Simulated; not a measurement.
# H_i (bond centre, by Br) in LiBr (Fm-3m), charge +1

How does the lattice of LiBr (Fm-3m) respond to H_i (bond centre, by Br) at charge +1, and which states lie at the filling edge? The model is a cell of 54 host atoms with 1 H put in.

Calculated with an electronic-structure code; plane-wave PAW DFT, LDA; relaxation and single points of a defect supercell at fixed charge in a uniform background.

## 1. The starting structure

The cell holds 55 atoms: 27 Li, 27 Br and 1 H. Its edges and angles: a = 11.265 Å, b = 11.265 Å, c = 11.265 Å, α = 60.0°, β = 60.0°, γ = 60.0°. It derives from LiBr (space group Fm-3m). Nearest the centre at fractional (0.417, 0.583, 0.583): H55 at 0.00 Å, Br28 at 1.33 Å, Li35 at 1.33 Å, Li51 at 2.97 Å, Li47 at 2.97 Å, Li29 at 2.97 Å, Li33 at 2.97 Å, Br16 at 2.97 Å. The cell carries charge +1.

Coordinates:

```xyz
55
Lattice="0.0000 7.9654 7.9654 7.9654 0.0000 7.9654 7.9654 7.9654 0.0000" Properties=species:S:1:pos:R:3 pbc="T T T"
Li    0.0000    0.0000    0.0000
Br    2.6551    2.6551    2.6551
Li    2.6551    2.6551    0.0000
Br    5.3103    5.3103    2.6551
Li    5.3103    5.3103    0.0000
Br    7.9654    7.9654    2.6551
Li    2.6551    0.0000    2.6551
Br    5.3103    2.6551    5.3103
Li    5.3103    2.6551    2.6551
Br    7.9654    5.3103    5.3103
Li    7.9654    5.3103    2.6551
Br   10.6205    7.9654    5.3103
Li    5.3103    0.0000    5.3103
Br    7.9654    2.6551    7.9654
Li    7.9654    2.6551    5.3103
Br   10.6205    5.3103    7.9654
Li   10.6205    5.3103    5.3103
Br   13.2757    7.9654    7.9654
Li    0.0000    2.6551    2.6551
Br    2.6551    5.3103    5.3103
Li    2.6551    5.3103    2.6551
Br    5.3103    7.9654    5.3103
Li    5.3103    7.9654    2.6551
Br    7.9654   10.6205    5.3103
Li    2.6551    2.6551    5.3103
Br    5.3103    5.3103    7.9654
Li    5.3103    5.3103    5.3103
Br    7.9654    7.9654    7.9654
Li    7.9654    7.9654    5.3103
Br   10.6205   10.6205    7.9654
Li    5.3103    2.6551    7.9654
Br    7.9654    5.3103   10.6205
Li    7.9654    5.3103    7.9654
Br   10.6205    7.9654   10.6205
Li   10.6205    7.9654    7.9654
Br   13.2757   10.6205   10.6205
Li    0.0000    5.3103    5.3103
Br    2.6551    7.9654    7.9654
Li    2.6551    7.9654    5.3103
Br    5.3103   10.6205    7.9654
Li    5.3103   10.6205    5.3103
Br    7.9654   13.2757    7.9654
Li    2.6551    5.3103    7.9654
Br    5.3103    7.9654   10.6205
Li    5.3103    7.9654    7.9654
Br    7.9654   10.6205   10.6205
Li    7.9654   10.6205    7.9654
Br   10.6205   13.2757   10.6205
Li    5.3103    5.3103   10.6205
Br    7.9654    7.9654   13.2757
Li    7.9654    7.9654   10.6205
Br   10.6205   10.6205   13.2757
Li   10.6205   10.6205   10.6205
Br   13.2757   13.2757   13.2757
H     9.2930    7.9654    7.9654
```

Known beforehand: the electronic dielectric constant, 3.56, and the static one, 12.63, from a response run on this crystal (DFPT, PBEsol) at that run's own cell.

The cell's shortest repeat is 11.3 Å.

## 2. Relaxation, LDA

Random displacements of about 0.05 Å break the site symmetry at the start, so that the relaxation can reach a distorted minimum if there is one. Forces are taken at the zone centre alone. The cell holds 1 electron fewer than the neutral one, with a uniform background that keeps it neutral on the whole.

File qp1.relax_smeared/input.yaml:

```yaml
crystal:
  lattice:
    - [0.0, 2.65513697, 2.65513697]
    - [2.65513697, 0.0, 2.65513697]
    - [2.65513697, 2.65513697, 0.0]
  atoms:
    - { symbol: Li, position: [0.0, 0.0, 0.0] }
    - { symbol: Br, position: [0.5, 0.5, 0.5] }
  supercell: [3, 3, 3]
  defects:
    - { interstitial: { symbol: H, position: [0.416667, 0.583333, 0.583333] } }
total_charge: 1
basis:
  ecutwfc: 420
  xc_grid: 2
hamiltonian:
  xc: lda
kpoints:
  mp_grid: { grid: [1, 1, 1] }
scf:
  occupations: { method: fermi_dirac, width: 0.01 }
  max_iter: 60
output:
  forces: true
  charged_corrections: { epsilon: 3.56, static_epsilon: 12.63 }
relax:
  f_tol: 0.01
  max_steps: 80
  random_displacement: { amplitude: 0.05, seed: 7 }
checkpoint:
  write: "../qp1.relax_smeared.run"
  compress: false
  write_wavefunctions: true
  write_every: 100000
```

The run is started by

```bash
$ dft run input.yaml --threads 4 --pin off --max-ram 7536MiB --backend cpu --events-out ev --progress --plain --runs-dir out
```

Numbers of over 12 decimals in the logs are rounded to 6 here.

What it wrote:

```text
[... repeated set-up lines and file paths are left out, and long positions are rounded to six places ...]
Engine: dft, aarch64-unknown-linux-gnu
Pseudopotentials: kind: paw
Pseudopotential: Li, paw, valence charge 3, recommended cutoff 420 eV (normal), Li.paw
Pseudopotential: Br, paw, valence charge 7, recommended cutoff 420 eV (normal), Br.paw
Pseudopotential: H, paw, valence charge 1, recommended cutoff 420 eV (normal), H.paw
Functional definition: SPW92
  exchange = slater_x
  correlation = pw_c
Crystal: 55 atoms, lattice volume = 1010.775 Å³
Basis set: ecut = 420 eV, 19795 PW (Γ), exchange–correlation on 160×160×160 points (8 copies of the dense FFT grid, shifted against one another)
Bands: 190, of which v1, the nominal top of the filled ones, is band 135 counted from 1 (134 counted from 0)
Symmetry: 1 space group operations
k-points: 1
Non-local potential: Li, projectors of the file, l = 0: 3, l = 1: 2, l = 2: 1
Non-local potential: Br, projectors of the file, l = 0: 2, l = 1: 2, l = 2: 2
Non-local potential: H, projectors of the file, l = 0: 2, l = 1: 1
PAW form: soft (Blöchl's): semilocal exchange-correlation on the pseudo side does not see the compensation charge
PAW frozen core: Br, regenerated for the run's functional, and the local potential with it (the file was generated under x = pbe(κ = 0.804, μ = 0.219515), c = pbe(β = 0.066725))
PAW one-centre angular grid: Li, 110 points (default); XC on 64 Gauss nodes
PAW one-centre angular grid: Br, 110 points (default); XC on 64 Gauss nodes
PAW one-centre angular grid: H, 110 points (default); XC on 64 Gauss nodes
Initial density: superposition of atomic densities (neutral atoms scaled as one to the charged cell's electrons: chi_scale 0, normalization atom), corrected by the library's trained network
Initial wavefunctions: pseudopotential atomic-orbital guess
Functional: x = slater, c = lda
SCF iter   1: F=—  HF=-78278.012432 eV  |F-HF|=—  |Δ(HF+E_count)|=         —  Δρ=5.71e-3  dr2=3.48e-1  ethr=1.77e-3  ⟨swp⟩=9.0  Hψ=998  notcnv=0  defer=31
preconditioner: auto → Resta (q_TF=auto, 2.189 Å⁻¹)  ε∞=3.1  [insulator: Δε(μ)=3.420 eV  Ē_g=11.853 eV  σ=0.010 eV  W_gap=1.00  n_scr=168 (ndim 8)  ℏωp=17.1 eV  f_vac=0.000  D(μ)=0.00/eV (n_scr^D=0)  ε∞_Penn≈3.1]
SCF iter   2: F=—  HF=-78277.827017 eV  |F-HF|=—  |Δ(HF+E_count)|=   1.85e-1  Δρ=2.37e-3  dr2=5.82e-2  ethr=1.29e-4  ⟨swp⟩=3.0  Hψ=364  notcnv=0  defer=49
SCF iter   3: F=—  HF=-78277.788269 eV  |F-HF|=—  |Δ(HF+E_count)|=   3.87e-2  Δρ=5.63e-4  dr2=5.20e-3  ethr=2.15e-5  ⟨swp⟩=4.0  Hψ=290  notcnv=0  defer=49
SCF iter   4: F=—  HF=-78277.786333 eV  |F-HF|=—  |Δ(HF+E_count)|=   1.94e-3  Δρ=1.40e-4  dr2=4.29e-4  ethr=1.92e-6  ⟨swp⟩=3.0  Hψ=418  notcnv=0  defer=49
SCF iter   5: F=—  HF=-78277.787092 eV  |F-HF|=—  |Δ(HF+E_count)|=   7.59e-4  Δρ=3.57e-5  dr2=1.46e-5  ethr=1.59e-7  ⟨swp⟩=2.0  Hψ=261  notcnv=0  defer=49
SCF iter   6: F=-78277.787089 eV  HF=-78277.787089 eV  |F-HF|=2.59e-7  |Δ(HF+E_count)|=   2.44e-6  Δρ=7.49e-6  dr2=7.85e-7  ethr=9.26e-10  ⟨swp⟩=6.0  Hψ=653  notcnv=0
SCF 1 converged in 6 iterations: F = -78277.787089 eV  dr2 = 7.85e-7
  greatest PAW one-centre occupation: 1.000 electrons in one spin orbital (limit 2), on the Li atom at site 34 (counted from 0), in its partial waves of l = 0
relax step   1: F+E_penalty+E_count = -78277.78708895 eV  Δ(F+E_penalty+E_count) = +0.000e0 eV  max|allowed force component| = 5.697e0 eV/Å  Δτ_max = 0.0000 Å  (6 SCF iters, dr2 threshold 2.50e-6 eV, accepted)
[... the SCF cycles and remarks between the steps are left out from here to the last step ...]
relax step   2: F+E_penalty+E_count = -78279.17478872 eV  Δ(F+E_penalty+E_count) = -1.388e0 eV  max|allowed force component| = 2.246e0 eV/Å  Δτ_max = 0.1950 Å  (4 SCF iters, dr2 threshold 1.00e-4 eV, accepted)
relax step   3: F+E_penalty+E_count = -78279.72592975 eV  Δ(F+E_penalty+E_count) = -5.511e-1 eV  max|allowed force component| = 1.174e0 eV/Å  Δτ_max = 0.2000 Å  (5 SCF iters, dr2 threshold 1.00e-4 eV, accepted)
relax step   4: F+E_penalty+E_count = -78279.95133729 eV  Δ(F+E_penalty+E_count) = -2.254e-1 eV  max|allowed force component| = 7.577e-1 eV/Å  Δτ_max = 0.1969 Å  (4 SCF iters, dr2 threshold 1.00e-4 eV, accepted)
relax step   5: F+E_penalty+E_count = -78280.06497410 eV  Δ(F+E_penalty+E_count) = -1.136e-1 eV  max|allowed force component| = 7.136e-1 eV/Å  Δτ_max = 0.1975 Å  (4 SCF iters, dr2 threshold 1.00e-4 eV, accepted)
relax step   6: F+E_penalty+E_count = -78280.15450149 eV  Δ(F+E_penalty+E_count) = -8.953e-2 eV  max|allowed force component| = 3.894e-1 eV/Å  Δτ_max = 0.1992 Å  (4 SCF iters, dr2 threshold 1.00e-4 eV, accepted)
relax step   7: F+E_penalty+E_count = -78280.24281594 eV  Δ(F+E_penalty+E_count) = -8.831e-2 eV  max|allowed force component| = 2.172e-1 eV/Å  Δτ_max = 0.1952 Å  (4 SCF iters, dr2 threshold 4.52e-5 eV, accepted)
relax step   8: F+E_penalty+E_count = -78280.34196795 eV  Δ(F+E_penalty+E_count) = -9.915e-2 eV  max|allowed force component| = 2.163e-1 eV/Å  Δτ_max = 0.2000 Å  (5 SCF iters, dr2 threshold 1.41e-5 eV, accepted)
relax step   9: F+E_penalty+E_count = -78280.41938843 eV  Δ(F+E_penalty+E_count) = -7.742e-2 eV  max|allowed force component| = 9.422e-2 eV/Å  Δτ_max = 0.1953 Å  (5 SCF iters, dr2 threshold 1.46e-5 eV, accepted)
relax step  10: F+E_penalty+E_count = -78280.44712124 eV  Δ(F+E_penalty+E_count) = -2.773e-2 eV  max|allowed force component| = 1.391e-2 eV/Å  Δτ_max = 0.1576 Å  (6 SCF iters, dr2 threshold 1.69e-6 eV, accepted)
relax step  11: F+E_penalty+E_count = -78280.44829387 eV  Δ(F+E_penalty+E_count) = -1.173e-3 eV  max|allowed force component| = 2.769e-3 eV/Å  Δτ_max = 0.0397 Å  (5 SCF iters, accepted)
SCF iter   1: F=—  HF=-78280.447705 eV  |F-HF|=—  |Δ(HF+E_count)|=         —  Δρ=3.23e-4  dr2=7.64e-4  ethr=3.72e-6  ⟨swp⟩=7.0  Hψ=541  notcnv=0  defer=46
SCF iter   2: F=—  HF=-78280.447524 eV  |F-HF|=—  |Δ(HF+E_count)|=   1.81e-4  Δρ=1.66e-4  dr2=1.90e-4  ethr=2.83e-7  ⟨swp⟩=2.0  Hψ=299  notcnv=0  defer=46
SCF iter   3: F=—  HF=-78280.447489 eV  |F-HF|=—  |Δ(HF+E_count)|=   3.55e-5  Δρ=1.63e-5  dr2=3.67e-6  ethr=7.02e-8  ⟨swp⟩=2.0  Hψ=266  notcnv=0  defer=46
SCF iter   4: F=—  HF=-78280.448388 eV  |F-HF|=—  |Δ(HF+E_count)|=   9.00e-4  Δρ=4.72e-6  dr2=2.91e-7  ethr=1.36e-9  ⟨swp⟩=3.0  Hψ=280  notcnv=0  defer=46
SCF iter   5: F=-78280.448388 eV  HF=-78280.448388 eV  |F-HF|=6.93e-9  |Δ(HF+E_count)|=   2.10e-8  Δρ=1.13e-6  dr2=1.76e-8  ethr=3.70e-11  ⟨swp⟩=5.0  Hψ=573  notcnv=0
SCF 12 converged in 5 iterations: F = -78280.448388 eV  dr2 = 1.76e-8
relax step  12: F+E_penalty+E_count = -78280.44838815 eV  Δ(F+E_penalty+E_count) = -9.428e-5 eV  max|allowed force component| = 4.943e-3 eV/Å  Δτ_max = 0.0211 Å  (5 SCF iters, accepted)
NSCF: frozen V_eff on 1 k-points
the band table was solved once a step of the walk had ended and its energy, with any forces and stress, was formed, with the checks that follow a solve (1108 applications of the Hamiltonian). They found nothing against the state; [...]
SCF converged after 5 iterations
Free energy (F): -78280.448388 eV
Harris-Foulkes:  -78280.448388 eV  (|F-HF|=6.93e-9)
Internal energy: -78280.448388 eV  (E = F + TS)
E sigma→0 (E₀):  -78280.448388 eV
Fermi energy:    5.000596 eV
--- Per-component energies (eV) ---
  E_band       = -2549.238392
  E_kinetic    = 4264.213592
  E_local      = -7967.982302  (includes V_loc(G=0)·N_el)
  E_nonlocal   = 1053.041843
  E_hartree    = 1997.428572
  E_xc         = -7381.205079
  E_vxc        = -3256.744266  (∫ρ·V_xc dr)
  E_paw        = -58836.960989  (= ΣΔE_a)
  E_vpaw       = -636.623723  (= ΣTr[D̂ρ^β])
  E_aug_tail   = -0.000824  (compensation charges beyond the density's cutoff)
  E_ewald      = -11414.559007
  E_core_change = 5.575805  (= ΣΔE_core)
  E_smearing   = -0.000000  (= −TS)
  E_closure    = -0.000000  (closes the sum)
  E_deformation_potential = 11.777705  (in the stress; not in F)
  Σ components = -78280.448388   (vs F -78280.448388, Δ=0.00e0)
--- Forces (eV/Å), atoms counted from 1 ---
  atom   1  Li     0.00129953    -0.00047428    -0.00105387
  atom   2  Br    -0.00061489     0.00154035    -0.00021506
  [... 9 atoms left out ...]
  atom  12  Br    -0.00250402     0.00013620     0.00414801
  [... 3 atoms left out ...]
  atom  16  Br    -0.00123038     0.00000720    -0.00011389
  [... 11 atoms left out ...]
  atom  28  Br     0.00042756    -0.00067263     0.00011915
  atom  29  Li    -0.00045587     0.00102486     0.00007885
  [... 3 atoms left out ...]
  atom  33  Li    -0.00128696    -0.00286311     0.00039473
  atom  34  Br    -0.00045588    -0.00047481    -0.00032161
  atom  35  Li     0.00183381     0.00175321     0.00109480
  [... 11 atoms left out ...]
  atom  47  Li     0.00051012     0.00301043    -0.00027088
  [... 3 atoms left out ...]
  atom  51  Li     0.00037815    -0.00010927     0.00385906
  [... 3 atoms left out ...]
  atom  55  H     -0.00007472     0.00009906    -0.00229072
  max |Σ_I F_I| component: 2.41e-5 eV/Å
--- Charged-cell corrections in eV (Makov–Payne, q = +1.000 e, ε = 12.630) ---
  F (periodic)     = -78280.448388  (uncorrected; the corrections below are reported, never added to it)
  E_corr1          = +0.164061  (monopole, q²α_M/2εL)
  F Makov-Payne    = -78280.284327  (F + E_corr1; no measured alignment; for a localised charge, not one spread in a band: unchecked)
  no potential alignment in this run, which stands beside a crystal: run the host's input off dft write-host-input, and read the two finished runs by dft place-levels (neither reads a slab, a wire or a sheet, whose cell leaves a vacuum)
--- Band table (eV) ---
  k-point 0: bands = ["-40.5394", "-40.5386", "-40.4730", "-40.4729", [... 182 left out ...] "12.1878", "12.1993", "12.2619", "12.2703"]
--- Relaxed structure (12 steps of the walk, 12 accepted, 0 SCFs on fresh bases) ---
  F+E_penalty+E_count = -78280.44838815 eV   max|allowed force component| = 4.943e-3 eV/Å
  atoms:
    - { symbol: Li, position: [-0.000151, 0.002011, -0.000568] }
    - { symbol: Br, position: [0.166056, 0.172763, 0.160847] }
    [... 9 atoms left out ...]
    - { symbol: Br, position: [0.184025, 0.501941, 0.815276] }
    [... 3 atoms left out ...]
    - { symbol: Br, position: [0.168657, 0.836429, 0.499699] }
    [... 11 atoms left out ...]
    - { symbol: Br, position: [0.484303, 0.502024, 0.515019] }
    - { symbol: Li, position: [0.333939, 0.300779, 0.665205] }
    [... 3 atoms left out ...]
    - { symbol: Li, position: [0.327053, 0.674985, 0.326365] }
    - { symbol: Br, position: [0.504881, 0.839119, 0.494366] }
    - { symbol: Li, position: [0.334043, 0.703321, 0.665022] }
    [... 11 atoms left out ...]
    - { symbol: Li, position: [0.672969, 0.329118, 0.672142] }
    [... 3 atoms left out ...]
    - { symbol: Li, position: [0.677064, 0.680496, 0.322214] }
    [... 3 atoms left out ...]
    - { symbol: H, position: [0.334097, 0.502004, 0.665251] }
```

Elapsed: 73 s, on 4 threads of Arm Neoverse N1, shared host; peak memory 0.93 GiB; 4.5 min of CPU time.

Step by step:

```tsv
step	energy less that of the first step (eV)	largest force component (eV/Å)
1	0.0000	5.6966
2	-1.3877	2.2458
3	-1.9388	1.1743
4	-2.1642	0.7577
5	-2.2779	0.7136
6	-2.3674	0.3894
7	-2.4557	0.2172
8	-2.5549	0.2163
9	-2.6323	0.0942
10	-2.6600	0.0139
11	-2.6612	0.0028
12	-2.6613	0.0049
```

The atoms that moved most (Å, from the sites as typed, ahead of the random displacement, the mean shift of all atoms taken out):

```tsv
atom	dx	dy	dz	length
H55	0.000	0.001	-1.304	1.304
Li35	0.274	-0.002	0.300	0.406
Li29	-0.275	-0.001	-0.253	0.374
Br12	-0.133	0.000	0.156	0.205
Li51	0.017	0.000	0.195	0.196
Li13	0.174	0.000	0.039	0.179
Li45	-0.170	0.000	0.007	0.170
Br28	0.131	0.001	-0.107	0.169
```

The largest force component ends at 0.0049 eV/Å, within the tolerance of 0.01 eV/Å. The energy fell by 2.66 eV, counted from the randomly displaced start.

Neighbours of H55 at the end:

```tsv
atom	distance (Å)
Br12	1.690
Br28	1.692
Li35	2.266
Li29	2.268
Br30	3.251
Br24	3.251
Br16	3.252
Br10	3.252
```

Among the atoms that came to bonding distance: Br12–H55 1.69 Å (from 2.97).

[end of part 1 of 2]

[Logs are printed without paths, hosts, clocks, repeated set-up lines and the standing remarks that a program may print on its own settings, such as how far it seeks lower states.]

[Hosts, paths, dates, database ids (printed as entryN), source tags and the programs' standing remarks are cut or masked in the printed files.]

[A defect's name tells the site on which it was built; relaxed atoms can leave that site.]

[For some hosts the program warned that the k-mesh of the response run may be too coarse for force constants and the static dielectric constant; such warnings are not shown here.]
